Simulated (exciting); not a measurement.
Consider CaF2 (Fluorite), space group Fm-3m.

```xyz
3
Lattice="0.0000 2.7310 2.7310 2.7310 0.0000 2.7310 2.7310 2.7310 0.0000" Properties=species:S:1:pos:R:3 pbc="T T T"
Ca    0.0000    0.0000    0.0000
F     4.0965    4.0965    4.0965
F     1.3655    1.3655    1.3655
```

Absorber: atom 2, with 4 Ca at 2.37 Å (tetrahedral, site symmetry -43m). Method: exciting, all-electron LAPW+lo, PBE, exchange and screened direct term (singlet BSE), 5×5×5 shifted k points, 22 conduction bands, |G+q| up to 3 bohr⁻¹, full RPA screening with nempty = 43, Lorentzian half width 0.45 eV.

**Question.** Predict the F K near-edge structure at this level.

Bound core exciton? Yes on this mesh: the first bright state (over 5 % of the brightest) lies at -1.59 eV from the Kohn–Sham onset and at -1.79 eV from the lowest bare transition of its own mesh; weaker or dark states reach down to -1.78 eV. Maxima (height): -1.6 eV (1.00), 0.2 eV (0.89), 4.9 eV (0.46), 8.3 eV (0.29), 12.8 eV (0.22) and 15.3 eV (0.18).

Energy from the Kohn–Sham onset, core level to the lowest empty state found on the meshes used; Im ε in relative units:

| E (eV) | Im ε |
| --- | --- |
| -5.5 | 0.02 |
| -5.0 | 0.03 |
| -4.5 | 0.03 |
| -4.0 | 0.05 |
| -3.5 | 0.07 |
| -3.0 | 0.11 |
| -2.5 | 0.22 |
| -2.0 | 0.56 |
| -1.5 | 0.96 |
| -1.0 | 0.47 |
| -0.5 | 0.42 |
| 0.0 | 0.75 |
| 0.5 | 0.79 |
| 1.0 | 0.40 |
| 1.5 | 0.27 |
| 2.0 | 0.22 |
| 2.5 | 0.21 |
| 3.0 | 0.22 |
| 3.5 | 0.23 |
| 4.0 | 0.27 |
| 4.5 | 0.36 |
| 5.0 | 0.46 |
| 5.5 | 0.32 |
| 6.0 | 0.27 |
| 6.5 | 0.25 |
| 7.0 | 0.24 |
| 7.5 | 0.27 |
| 8.0 | 0.28 |
| 8.5 | 0.29 |
| 9.0 | 0.22 |
| 9.5 | 0.17 |
| 10.0 | 0.17 |
| 10.5 | 0.16 |
| 11.0 | 0.16 |
| 11.5 | 0.16 |
| 12.0 | 0.18 |
| 12.5 | 0.21 |
| 13.0 | 0.21 |
| 13.5 | 0.18 |
| 14.0 | 0.17 |
| 14.5 | 0.17 |
| 15.0 | 0.18 |
| 15.5 | 0.18 |
| 16.0 | 0.16 |
| 16.5 | 0.15 |
| 17.0 | 0.14 |
| 17.5 | 0.13 |
| 18.0 | 0.11 |
| 18.5 | 0.10 |
| 19.0 | 0.09 |
| 19.5 | 0.07 |
| 20.0 | 0.06 |
| 20.5 | 0.06 |
| 21.0 | 0.06 |
| 21.5 | 0.06 |
| 22.0 | 0.06 |
| 22.5 | 0.08 |
| 23.0 | 0.09 |
| 23.5 | 0.11 |
| 24.0 | 0.14 |

A mesh of 125 points doesn't converge binding energies. The kernel cutoff is low for a compact core orbital, so the effect of exchange is a lower bound. The zero comes from the unshifted 4×4×4 ground-state mesh; it is exact only where the band minimum lies on that mesh. The structure is a published determination, not relaxed.

Measured cost of this study's runs, whether or not they are used above (exciting, PBE, LAPW, CaF2, 3 atoms), all on 4 MPI ranks of Arm Neoverse V1, shared host:

| run | k-mesh | empty bands | runs | wall time |
| --- | --- | --- | --- | --- |
| SCF | 4×4×4 | – | 2 | 15 to 16 s each |
| core-level BSE | 5×5×5 | 22 | 1 | 15 min |

Each time is that of one step. Some steps read the files of earlier runs, which need not all be listed here.

[Banner, clock and machine lines of the logs are left out without a mark of their own.]

[Logs are printed without paths, hosts, clocks, repeated set-up lines and the standing remarks that a program may print on its own settings, such as how far it seeks lower states.]

[Hosts, paths, dates, database ids (printed as entryN), source tags and the programs' standing remarks are cut or masked in the printed files.]
